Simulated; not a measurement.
# Charge state 0 of Br_O in ZnP2O6 (C2/c)

One charge state (0) of a substitutional impurity in ZnP2O6 (C2/c), run in a cell of 72 host atoms with 1 O taken out and 1 Br put in.

Main program and level: unnamed code; plane-wave PAW DFT, PBEsol; relaxation and single points of a defect supercell.

## Step 1: Set-up

The cell holds 72 atoms: 8 Zn, 16 P, 47 O and 1 Br. Cell: a = 10.196 Å, b = 9.464 Å, c = 13.214 Å, α = 50.2°, β = 61.9°, γ = 84.4°. It derives from ZnP2O6 (space group C2/c). Nearest the centre at fractional (0.479, 0.676, 0.447): Br45 at 0.00 Å, P13 at 1.51 Å, Zn6 at 2.04 Å, Zn3 at 2.22 Å, O51 at 2.54 Å, O62 at 2.55 Å, O29 at 2.59 Å, O68 at 2.75 Å.

Screening for the image-charge correction: ε∞ = (2.92, 3.00, 2.95), ε0 = principal values (6.01, 7.97, 7.97), from a response run on this crystal (DFPT, PBEsol) at that run's own cell.

The cell's shortest repeat is 9.5 Å.

Spin is on, and the cell's moment is fixed at 1 μB.

## Step 2: Relaxation, PBEsol

Each atom starts 0.05 Å or so off its site in a random direction. Forces are taken at one point at (¼, ¼, ¼). The electron count is odd, so at least one spin is unpaired; this run locks the moment at 1 μB.

q0_M1.relax/input.yaml reads:

```yaml
crystal:
  lattice:
    - [-1.57311879, 8.88955154, 4.73855647]
    - [8.20324943, 0.0, 4.7203215]
    - [9.77636822, 8.88955154, -0.01823498]
  atoms:
    - { symbol: Zn, position: [0.18413438, 0.06586562, 0.43413438] }
    - { symbol: Zn, position: [0.18413438, 0.06586562, 0.93413438] }
    - { symbol: Zn, position: [0.68413438, 0.56586562, 0.43413438] }
    - { symbol: Zn, position: [0.68413438, 0.56586562, 0.93413438] }
    - { symbol: Zn, position: [0.31586562, 0.43413438, 0.06586562] }
    - { symbol: Zn, position: [0.31586562, 0.43413438, 0.56586562] }
    - { symbol: Zn, position: [0.81586562, 0.93413438, 0.06586562] }
    - { symbol: Zn, position: [0.81586562, 0.93413438, 0.56586562] }
    - { symbol: P, position: [0.21996012, 0.02428816, 0.1899619] }
    - { symbol: P, position: [0.21996012, 0.02428816, 0.6899619] }
    - { symbol: P, position: [0.71996012, 0.52428816, 0.1899619] }
    - { symbol: P, position: [0.71996012, 0.52428816, 0.6899619] }
    - { symbol: P, position: [0.4399619, 0.81578982, 0.46996012] }
    - { symbol: P, position: [0.4399619, 0.81578982, 0.96996012] }
    - { symbol: P, position: [0.9399619, 0.31578982, 0.46996012] }
    - { symbol: P, position: [0.9399619, 0.31578982, 0.96996012] }
    - { symbol: P, position: [0.28003988, 0.47571184, 0.3100381] }
    - { symbol: P, position: [0.28003988, 0.47571184, 0.8100381] }
    - { symbol: P, position: [0.78003988, 0.97571184, 0.3100381] }
    - { symbol: P, position: [0.78003988, 0.97571184, 0.8100381] }
    - { symbol: P, position: [0.0600381, 0.68421018, 0.03003988] }
    - { symbol: P, position: [0.0600381, 0.68421018, 0.53003988] }
    - { symbol: P, position: [0.5600381, 0.18421018, 0.03003988] }
    - { symbol: P, position: [0.5600381, 0.18421018, 0.53003988] }
    - { symbol: O, position: [0.14922367, 0.0433204, 0.10707653] }
    - { symbol: O, position: [0.14922367, 0.0433204, 0.60707653] }
    - { symbol: O, position: [0.64922367, 0.5433204, 0.10707653] }
    - { symbol: O, position: [0.64922367, 0.5433204, 0.60707653] }
    - { symbol: O, position: [0.35707653, 0.95037941, 0.39922367] }
    - { symbol: O, position: [0.35707653, 0.95037941, 0.89922367] }
    - { symbol: O, position: [0.85707653, 0.45037941, 0.39922367] }
    - { symbol: O, position: [0.85707653, 0.45037941, 0.89922367] }
    - { symbol: O, position: [0.35077633, 0.4566796, 0.39292347] }
    - { symbol: O, position: [0.35077633, 0.4566796, 0.89292347] }
    - { symbol: O, position: [0.85077633, 0.9566796, 0.39292347] }
    - { symbol: O, position: [0.85077633, 0.9566796, 0.89292347] }
    - { symbol: O, position: [0.14292347, 0.54962059, 0.10077633] }
    - { symbol: O, position: [0.14292347, 0.54962059, 0.60077633] }
    - { symbol: O, position: [0.64292347, 0.04962059, 0.10077633] }
    - { symbol: O, position: [0.64292347, 0.04962059, 0.60077633] }
    - { symbol: O, position: [0.19737734, 0.14712822, 0.22947684] }
    - { symbol: O, position: [0.19737734, 0.14712822, 0.72947684] }
    - { symbol: O, position: [0.69737734, 0.64712822, 0.22947684] }
    - { symbol: O, position: [0.69737734, 0.64712822, 0.72947684] }
    - { symbol: O, position: [0.47947684, 0.6760176, 0.44737734] }
    - { symbol: O, position: [0.47947684, 0.6760176, 0.94737734] }
    - { symbol: O, position: [0.97947684, 0.1760176, 0.44737734] }
    - { symbol: O, position: [0.97947684, 0.1760176, 0.94737734] }
    - { symbol: O, position: [0.09663666, 0.44198595, 0.40989306] }
    - { symbol: O, position: [0.09663666, 0.44198595, 0.90989306] }
    - { symbol: O, position: [0.59663666, 0.94198595, 0.40989306] }
    - { symbol: O, position: [0.59663666, 0.94198595, 0.90989306] }
    - { symbol: O, position: [0.15989306, 0.80148433, 0.34663666] }
    - { symbol: O, position: [0.15989306, 0.80148433, 0.84663666] }
    - { symbol: O, position: [0.65989306, 0.30148433, 0.34663666] }
    - { symbol: O, position: [0.65989306, 0.30148433, 0.84663666] }
    - { symbol: O, position: [0.40336334, 0.05801405, 0.09010694] }
    - { symbol: O, position: [0.40336334, 0.05801405, 0.59010694] }
    - { symbol: O, position: [0.90336334, 0.55801405, 0.09010694] }
    - { symbol: O, position: [0.90336334, 0.55801405, 0.59010694] }
    - { symbol: O, position: [0.34010694, 0.69851567, 0.15336334] }
    - { symbol: O, position: [0.34010694, 0.69851567, 0.65336334] }
    - { symbol: O, position: [0.84010694, 0.19851567, 0.15336334] }
    - { symbol: O, position: [0.84010694, 0.19851567, 0.65336334] }
    - { symbol: O, position: [0.02052316, 0.8239824, 0.05262266] }
    - { symbol: O, position: [0.02052316, 0.8239824, 0.55262266] }
    - { symbol: O, position: [0.52052316, 0.3239824, 0.05262266] }
    - { symbol: O, position: [0.52052316, 0.3239824, 0.55262266] }
    - { symbol: O, position: [0.30262266, 0.35287178, 0.27052316] }
    - { symbol: O, position: [0.30262266, 0.35287178, 0.77052316] }
    - { symbol: O, position: [0.80262266, 0.85287178, 0.27052316] }
    - { symbol: O, position: [0.80262266, 0.85287178, 0.77052316] }
  supercell: [1, 1, 1]
  defects: [{ substitution: { at: 44, symbol: Br } }]
basis:
  ecutwfc: 420
  xc_grid: 2
hamiltonian:
  xc: pbesol
kpoints:
  mp_grid: { grid: [1, 1, 1], shift: [0.25, 0.25, 0.25] }
magnetization:
  spin_polarized: true
  initial_magnetization: 1
  spin_locking: { lock_magnetization: hard }
scf:
  occupations: { method: fixed }
  max_iter: 60
output:
  forces: true
  charged_corrections:
    epsilon: [2.92, 3.0, 2.95]
    static_epsilon: [[6.07, 0.0, -0.33], [0.0, 7.97, 0.0], [-0.33, 0.0, 7.91]]
relax:
  f_tol: 0.02
  max_steps: 80
  random_displacement: { amplitude: 0.05, seed: 3717 }
checkpoint:
  write: "../q0_M1.relax.run"
  compress: false
  write_wavefunctions: true
  write_every: 100000
```

Launch:

```
$ dft run input.yaml --threads 4 --pin off --max-ram 7536MiB --backend cpu --events-out ev --progress --plain --runs-dir out
```

Numbers of over 12 decimals in the logs are rounded to 6 here.

Output:

```text
[... repeated set-up lines and file paths are left out, and long positions are rounded to six places ...]
Engine: dft, aarch64-unknown-linux-gnu
Pseudopotentials: kind: paw
Pseudopotential: Zn, paw, valence charge 12, recommended cutoff 420 eV (normal), Zn.paw
Pseudopotential: P, paw, valence charge 5, recommended cutoff 420 eV (normal), P.paw
Pseudopotential: O, paw, valence charge 6, recommended cutoff 420 eV (normal), O.paw
Pseudopotential: Br, paw, valence charge 7, recommended cutoff 420 eV (normal), Br.paw
Functional definition: PBEsol
  exchange = pbesol_x
  correlation = pbesol_c
Crystal: 72 atoms, lattice volume = 823.122 Å³
Basis set: ecut = 420 eV, 16069 PW (Γ), exchange–correlation on 144×128×180 points (8 copies of the dense FFT grid, shifted against one another)
Bands: 305, of which v1, the nominal top of the filled ones, is band 233 counted from 1 (232 counted from 0)
Symmetry: 1 space group operations
k-points: 1
Non-local potential: Zn, projectors of the file, l = 0: 2, l = 1: 2, l = 2: 3, l = 3: 1
Non-local potential: P, projectors of the file, l = 0: 2, l = 1: 2, l = 2: 2
Non-local potential: O, projectors of the file, l = 0: 2, l = 1: 2, l = 2: 1
Non-local potential: Br, projectors of the file, l = 0: 2, l = 1: 2, l = 2: 2
PAW form: soft (Blöchl's): semilocal exchange-correlation on the pseudo side does not see the compensation charge
PAW frozen core: Zn, regenerated for the run's functional, and the local potential with it (the file was generated under x = pbe(κ = 0.804, μ = 0.219515), c = pbe(β = 0.066725))
PAW frozen core: P, regenerated for the run's functional, and the local potential with it (the file was generated under x = pbe(κ = 0.804, μ = 0.219515), c = pbe(β = 0.066725))
PAW frozen core: O, regenerated for the run's functional, and the local potential with it (the file was generated under x = pbe(κ = 0.804, μ = 0.219515), c = pbe(β = 0.066725))
PAW frozen core: Br, regenerated for the run's functional, and the local potential with it (the file was generated under x = pbe(κ = 0.804, μ = 0.219515), c = pbe(β = 0.066725))
PAW one-centre angular grid: Zn, 590 points (default); XC on 64 Gauss nodes
PAW one-centre angular grid: P, 110 points (default); XC on 64 Gauss nodes
PAW one-centre angular grid: O, 110 points (default); XC on 64 Gauss nodes
PAW one-centre angular grid: Br, 110 points (default); XC on 64 Gauss nodes
Initial density: superposition of atomic densities (chi_scale 0.1, normalization cell, long waves kept (reshape's long-wave potential 0.64 eV rms))
Starting moments: Σ|m| = 1 μB on 72 of 72 sites
Initial wavefunctions: pseudopotential atomic-orbital guess
Functional: x = pbesol(κ = 0.804, μ = 0.123457), c = pbesol(β = 0.046)
SCF iter   1: F=—  HF=-67233.017762 eV  |F-HF|=—  |Δ(HF+E_count)|=         —  Δρ=6.34e-2 (↑6.24e-2 ↓6.34e-2)  dr2=1.22e2  dr2_m=7.80e-2  M=1.000 μB ∫|m|=1.023 μB  β_m=0.30  ethr=3.10e-3  ⟨swp⟩=7.0  Hψ=2442  notcnv=0  defer=132
preconditioner: auto → Resta (q_TF=auto, 2.481 Å⁻¹)  ε∞=3.5  [insulator: Δε(μ)=0.510 eV  Ē_g=17.630 eV  n_scr=200 (ndim 8)  ℏωp=27.9 eV  f_vac=0.062  ε∞_Penn≈3.5]
spin=Collinear: Resta preconditioning applied to the charge; magnetization (m = ρ↑ − ρ↓) channel mixes plain (no charge-response kernel on spin).
SCF iter   2: F=—  HF=-67204.620403 eV  |F-HF|=—  |Δ(HF+E_count)|=    2.84e1  Δρ=3.45e-2 (↑3.40e-2 ↓3.45e-2)  dr2=3.82e1  dr2_m=4.24e-2  M=1.000 μB ∫|m|=1.020 μB  β_m=0.45  ethr=3.10e-3  ⟨swp⟩=3.5  Hψ=1090  notcnv=0  defer=140
SCF iter   3: F=—  HF=-67193.064264 eV  |F-HF|=—  |Δ(HF+E_count)|=    1.16e1  Δρ=1.20e-2 (↑1.17e-2 ↓1.20e-2)  dr2=3.84e0  dr2_m=1.91e-3  M=1.000 μB ∫|m|=1.039 μB  β_m=0.58  ethr=3.10e-3  ⟨swp⟩=4.0  Hψ=1305  notcnv=0  defer=140
SCF iter   4: F=—  HF=-67191.889597 eV  |F-HF|=—  |Δ(HF+E_count)|=    1.17e0  Δρ=3.41e-3 (↑3.41e-3 ↓3.29e-3)  dr2=2.65e-1  dr2_m=1.98e-3  M=1.000 μB ∫|m|=1.043 μB  β_m=0.66  ethr=8.27e-4  ⟨swp⟩=5.0  Hψ=1701  notcnv=0  defer=141
SCF iter   5: F=—  HF=-67191.938602 eV  |F-HF|=—  |Δ(HF+E_count)|=   4.90e-2  Δρ=1.22e-3 (↑1.22e-3 ↓1.13e-3)  dr2=4.92e-2  dr2_m=2.82e-4  M=1.000 μB ∫|m|=1.051 μB  β_m=0.74  ethr=5.69e-5  ⟨swp⟩=4.0  Hψ=951  notcnv=0  defer=141
SCF iter   6: F=—  HF=-67191.950994 eV  |F-HF|=—  |Δ(HF+E_count)|=   1.24e-2  Δρ=7.24e-4 (↑7.24e-4 ↓6.73e-4)  dr2=1.47e-2  dr2_m=5.72e-5  M=1.000 μB ∫|m|=1.053 μB  β_m=0.68  ethr=1.06e-5  ⟨swp⟩=4.5  Hψ=1090  notcnv=0  defer=141
SCF iter   7: F=—  HF=-67191.949787 eV  |F-HF|=—  |Δ(HF+E_count)|=   1.21e-3  Δρ=1.92e-4 (↑1.92e-4 ↓1.90e-4)  dr2=1.26e-3  dr2_m=2.03e-6  M=1.000 μB ∫|m|=1.052 μB  β_m=0.74  ethr=3.16e-6  ⟨swp⟩=3.0  Hψ=970  notcnv=0  defer=141
SCF iter   8: F=—  HF=-67191.951130 eV  |F-HF|=—  |Δ(HF+E_count)|=   1.34e-3  Δρ=1.20e-4 (↑1.16e-4 ↓1.20e-4)  dr2=3.82e-4  dr2_m=4.57e-7  M=1.000 μB ∫|m|=1.053 μB  β_m=0.73  ethr=2.71e-7  ⟨swp⟩=3.0  Hψ=1327  notcnv=0  defer=141
SCF iter   9: F=—  HF=-67191.951390 eV  |F-HF|=—  |Δ(HF+E_count)|=   2.60e-4  Δρ=6.20e-5 (↑6.20e-5 ↓5.08e-5)  dr2=1.19e-4  dr2_m=3.16e-6  M=1.000 μB ∫|m|=1.053 μB  β_m=0.67  ethr=8.22e-8  ⟨swp⟩=3.0  Hψ=991  notcnv=0  defer=141
SCF iter  10: F=—  HF=-67191.951417 eV  |F-HF|=—  |Δ(HF+E_count)|=   2.73e-5  Δρ=1.88e-5 (↑1.88e-5 ↓1.67e-5)  dr2=1.30e-5  dr2_m=2.28e-7  M=1.000 μB ∫|m|=1.053 μB  β_m=0.70  ethr=2.56e-8  ⟨swp⟩=3.0  Hψ=1074  notcnv=0  defer=141
SCF iter  11: F=-67191.951437 eV  HF=-67191.951434 eV  |F-HF|=3.02e-6  |Δ(HF+E_count)|=   1.71e-5  Δρ=1.04e-5 (↑1.02e-5 ↓1.04e-5)  dr2=3.04e-6  dr2_m=6.46e-9  M=1.000 μB ∫|m|=1.053 μB  ethr=2.15e-9  ⟨swp⟩=4.5  Hψ=1949  notcnv=0
SCF 1 converged in 11 iterations: F = -67191.951437 eV  dr2 = 3.04e-6
  greatest PAW one-centre occupation: 0.993 electrons in one spin orbital (limit 2), on the Zn atom at site 6 (counted from 0), in its partial waves of l = 2
relax step   1: F+E_penalty+E_count = -67191.95143740 eV  Δ(F+E_penalty+E_count) = +0.000e0 eV  max|allowed force component| = 4.601e1 eV/Å  Δτ_max = 0.0000 Å  (11 SCF iters, dr2 threshold 1.00e-5 eV, accepted)
[... the SCF cycles and remarks between the steps are left out from here to the last step ...]
relax step   2: F+E_penalty+E_count = -67202.08845651 eV  Δ(F+E_penalty+E_count) = -1.014e1 eV  max|allowed force component| = 1.070e1 eV/Å  Δτ_max = 0.1928 Å  (8 SCF iters, dr2 threshold 1.00e-4 eV, accepted)
relax step   3: F+E_penalty+E_count = -67205.60423290 eV  Δ(F+E_penalty+E_count) = -3.516e0 eV  max|allowed force component| = 3.377e0 eV/Å  Δτ_max = 0.1988 Å  (7 SCF iters, dr2 threshold 1.00e-4 eV, accepted)
[...]
relax step  10: F+E_penalty+E_count = -67208.17616606 eV  Δ(F+E_penalty+E_count) = -5.727e-2 eV  max|allowed force component| = 3.252e-1 eV/Å  Δτ_max = 0.0607 Å  (6 SCF iters, dr2 threshold 3.59e-5 eV, accepted)
relax step  11: F+E_penalty+E_count = -67208.12669249 eV  Δ(F+E_penalty+E_count) = +4.947e-2 eV  max|allowed force component| = 6.329e-1 eV/Å  Δτ_max = 0.1500 Å  (8 SCF iters, dr2 threshold 1.71e-5 eV, rejected (line search))
relax step  12: F+E_penalty+E_count = -67208.22050936 eV  Δ(F+E_penalty+E_count) = -4.434e-2 eV  max|allowed force component| = 1.325e-1 eV/Å  Δτ_max = 0.0731 Å  (10 SCF iters, accepted)
relax step  13: F+E_penalty+E_count = -67208.22084254 eV  Δ(F+E_penalty+E_count) = -3.332e-4 eV  max|allowed force component| = 1.834e-1 eV/Å  Δτ_max = 0.0750 Å  (7 SCF iters, dr2 threshold 2.92e-6 eV, accepted)
relax step  14: F+E_penalty+E_count = -67208.14020036 eV  Δ(F+E_penalty+E_count) = +8.064e-2 eV  max|allowed force component| = 6.043e-1 eV/Å  Δτ_max = 0.1125 Å  (8 SCF iters, dr2 threshold 5.59e-6 eV, rejected (line search))
relax step  15: F+E_penalty+E_count = -67208.23203195 eV  Δ(F+E_penalty+E_count) = -1.119e-2 eV  max|allowed force component| = 1.919e-1 eV/Å  Δτ_max = 0.0563 Å  (10 SCF iters, accepted)
relax step  16: F+E_penalty+E_count = -67208.21429417 eV  Δ(F+E_penalty+E_count) = +1.774e-2 eV  max|allowed force component| = 2.222e-1 eV/Å  Δτ_max = 0.0563 Å  (6 SCF iters, dr2 threshold 3.68e-5 eV, rejected (line search))
relax step  17: F+E_penalty+E_count = -67208.23634103 eV  Δ(F+E_penalty+E_count) = -4.309e-3 eV  max|allowed force component| = 3.078e-2 eV/Å  Δτ_max = 0.0235 Å  (9 SCF iters, accepted)
relax step  18: F+E_penalty+E_count = -67208.23661084 eV  Δ(F+E_penalty+E_count) = -2.698e-4 eV  max|allowed force component| = 2.086e-2 eV/Å  Δτ_max = 0.0053 Å  (7 SCF iters, accepted)
relax step  19: F+E_penalty+E_count = -67208.23651859 eV  Δ(F+E_penalty+E_count) = +9.225e-5 eV  max|allowed force component| = 7.023e-2 eV/Å  Δτ_max = 0.0102 Å  (7 SCF iters, rejected (line search))
SCF iter   1: F=—  HF=-67208.237036 eV  |F-HF|=—  |Δ(HF+E_count)|=         —  Δρ=2.77e-4 (↑2.77e-4 ↓2.75e-4)  dr2=9.41e-4  dr2_m=3.18e-5  M=1.000 μB ∫|m|=1.057 μB  β_m=0.30  ethr=1.97e-6  ⟨swp⟩=6.0  Hψ=1230  notcnv=0  defer=141
SCF iter   2: F=—  HF=-67208.236897 eV  |F-HF|=—  |Δ(HF+E_count)|=   1.38e-4  Δρ=1.95e-4 (↑1.95e-4 ↓1.94e-4)  dr2=4.75e-4  dr2_m=1.73e-5  M=1.000 μB ∫|m|=1.057 μB  β_m=0.65  ethr=2.02e-7  ⟨swp⟩=2.0  Hψ=759  notcnv=0  defer=141
SCF iter   3: F=—  HF=-67208.236797 eV  |F-HF|=—  |Δ(HF+E_count)|=   1.00e-4  Δρ=3.56e-5 (↑3.56e-5 ↓3.51e-5)  dr2=2.58e-5  dr2_m=3.00e-7  M=1.000 μB ∫|m|=1.057 μB  β_m=0.60  ethr=1.02e-7  ⟨swp⟩=2.5  Hψ=890  notcnv=0  defer=141
SCF iter   4: F=—  HF=-67208.236796 eV  |F-HF|=—  |Δ(HF+E_count)|=   1.24e-6  Δρ=1.20e-5 (↑1.20e-5 ↓1.14e-5)  dr2=2.67e-6  dr2_m=6.39e-8  M=1.000 μB ∫|m|=1.057 μB  β_m=0.75  ethr=5.55e-9  ⟨swp⟩=2.5  Hψ=1059  notcnv=0  defer=138
SCF iter   5: F=—  HF=-67208.236796 eV  |F-HF|=—  |Δ(HF+E_count)|=   4.89e-7  Δρ=4.50e-6 (↑4.50e-6 ↓4.44e-6)  dr2=5.42e-7  dr2_m=3.92e-9  M=1.000 μB ∫|m|=1.057 μB  β_m=0.70  ethr=5.75e-10  ⟨swp⟩=2.5  Hψ=932  notcnv=0  defer=138
SCF iter   6: F=-67208.236796 eV  HF=-67208.236796 eV  |F-HF|=2.41e-8  |Δ(HF+E_count)|=   2.82e-8  Δρ=1.88e-6 (↑1.88e-6 ↓1.85e-6)  dr2=8.25e-8  dr2_m=3.16e-10  M=1.000 μB ∫|m|=1.057 μB  ethr=2.15e-11  ⟨swp⟩=3.5  Hψ=2400  notcnv=0
SCF 20 converged in 6 iterations: F = -67208.236796 eV  dr2 = 8.25e-8
relax step  20: F+E_penalty+E_count = -67208.23679629 eV  Δ(F+E_penalty+E_count) = -1.854e-4 eV  max|allowed force component| = 1.241e-2 eV/Å  Δτ_max = 0.0051 Å  (6 SCF iters, accepted)
NSCF: frozen V_eff on 1 k-points
the band table was solved once a step of the walk had ended and its energy, with any forces and stress, was formed, with the checks that follow a solve (2919 applications of the Hamiltonian). They found nothing against the state; [...]
SCF converged after 6 iterations
Stability checked in part: among states of this total moment the steps that led to this state did not find it unstable. No probe was made; neither looks for a lower state of another moment (fixed_total_moment; see scf.lower_state_search)
Magnetization: 1.0000 μB (233.0000 up, 232.0000 down)
Absolute magnetization: 1.0552 μB (∫|ρ↑−ρ↓|, with the PAW one-centre terms)
Spin contamination: 0.0019 ħ² per cell (⟨S²⟩ above its minimum at these occupations)
Per-site moments (μB) at R_I (Å): [(0.000966616, 0.798714), (-1.881653879183263e-5, 0.813376), (-7.855427794884034e-5, 0.812481), [... 69 left out ...]
Free energy (F): -67208.236796 eV
Harris-Foulkes:  -67208.236796 eV  (|F-HF|=2.41e-8)
Internal energy: -67208.236796 eV  (E = F + TS)
E sigma→0 (E₀):  -67208.236796 eV
Fermi energy:    7.433592 (↑ 7.433592, ↓ 5.192515) eV
--- Per-component energies (eV) ---
  E_band       = -1019.797318
  E_kinetic    = 10762.100875
  E_local      = -37643.530796  (includes V_loc(G=0)·N_el)
  E_nonlocal   = 7832.418467
  E_hartree    = 14530.735557
  E_xc         = -5766.059272
  E_vxc        = -5914.605370  (∫ρ·V_xc dr)
  E_paw        = -32644.221263  (= ΣΔE_a)
  E_vpaw       = -5117.757840  (= ΣTr[D̂ρ^β])
  E_aug_tail   = 0.114456  (compensation charges beyond the density's cutoff)
  E_ewald      = -24288.661998
  E_core_change = 8.867178  (= ΣΔE_core)
  E_smearing   = -0.000000  (= −TS)
  E_closure    = 0.000000  (closes the sum)
  Σ components = -67208.236796   (vs F -67208.236796, Δ=0.00e0)
--- Forces (eV/Å), atoms counted from 1 ---
  atom   1  Zn     0.00095671     0.00128713     0.00239944
  atom   2  Zn     0.00024839    -0.00123729     0.00314528
  atom   3  Zn     0.00041035     0.00521922     0.00096300
  [... 2 atoms left out ...]
  atom   6  Zn     0.00021279     0.00224343    -0.01241324
  [... 6 atoms left out ...]
  atom  13  P      0.00398840    -0.00076007     0.00286626
  [... 15 atoms left out ...]
  atom  29  O      0.00442068    -0.00379067    -0.00496367
  [... 15 atoms left out ...]
  atom  45  Br     0.01017507    -0.00643178    -0.00239228
  [... 5 atoms left out ...]
  atom  51  O      0.00346265     0.00259869     0.00049141
  [... 10 atoms left out ...]
  atom  62  O     -0.00337206    -0.00077782    -0.00154582
  [... 5 atoms left out ...]
  atom  68  O     -0.00076699    -0.00126598    -0.00110206
  [... 1 atom left out ...]
  atom  70  O     -0.00203377    -0.00272149    -0.00045767
  atom  71  O      0.00058171     0.00466920     0.00330080
  [... 1 atom left out ...]
  max |Σ_I F_I| component: 1.02e-4 eV/Å
--- Band table (eV) ---
  k-point 0 ↑: bands = ["-17.1127", "-17.0307", "-16.9732", "-16.8272", [... 297 left out ...] "15.6710", "15.7186", "15.8087", "15.8518"]
  k-point 0 ↓: bands = ["-17.1107", "-17.0292", "-16.9705", "-16.8108", [... 297 left out ...] "15.6918", "15.7267", "15.8228", "15.8721"]
--- Relaxed structure (20 steps of the walk, 15 accepted, 0 SCFs on fresh bases) ---
  F+E_penalty+E_count = -67208.23679629 eV   max|allowed force component| = 1.241e-2 eV/Å
  atoms:
    - { symbol: Zn, position: [0.169153, 0.059159, 0.445712] }
    - { symbol: Zn, position: [0.190105, 0.067382, 0.934019] }
    - { symbol: Zn, position: [0.690275, 0.566685, 0.426185] }
    [... 2 atoms left out ...]
    - { symbol: Zn, position: [0.290832, 0.419267, 0.583267] }
    [... 6 atoms left out ...]
    - { symbol: P, position: [0.431391, 0.829476, 0.488187] }
    [... 15 atoms left out ...]
    - { symbol: O, position: [0.357907, 0.984129, 0.420547] }
    [... 15 atoms left out ...]
    - { symbol: Br, position: [0.465626, 0.730960, 0.346846] }
    [... 5 atoms left out ...]
    - { symbol: O, position: [0.601122, 0.949126, 0.421275] }
    [... 10 atoms left out ...]
    - { symbol: O, position: [0.330852, 0.704040, 0.678765] }
    [... 5 atoms left out ...]
    - { symbol: O, position: [0.523161, 0.324988, 0.553068] }
    [... 1 atom left out ...]
    - { symbol: O, position: [0.301458, 0.370043, 0.762868] }
    - { symbol: O, position: [0.792337, 0.856438, 0.272255] }
    [... 1 atom left out ...]
```

Run time: 9 min. Hardware: 4 threads of Arm Neoverse V1, shared host; peak memory 2.9 GiB; 35 min of CPU time.

[end of part 1 of 2]

[Logs are printed without paths, hosts, clocks, repeated set-up lines and the standing remarks that a program may print on its own settings, such as how far it seeks lower states.]

[Hosts, paths, dates, database ids (printed as entryN), source tags and the programs' standing remarks are cut or masked in the printed files.]

[A defect's name tells the site on which it was built; relaxed atoms can leave that site.]

[For some hosts the program warned that the k-mesh of the response run may be too coarse for force constants and the static dielectric constant; such warnings are not shown here.]
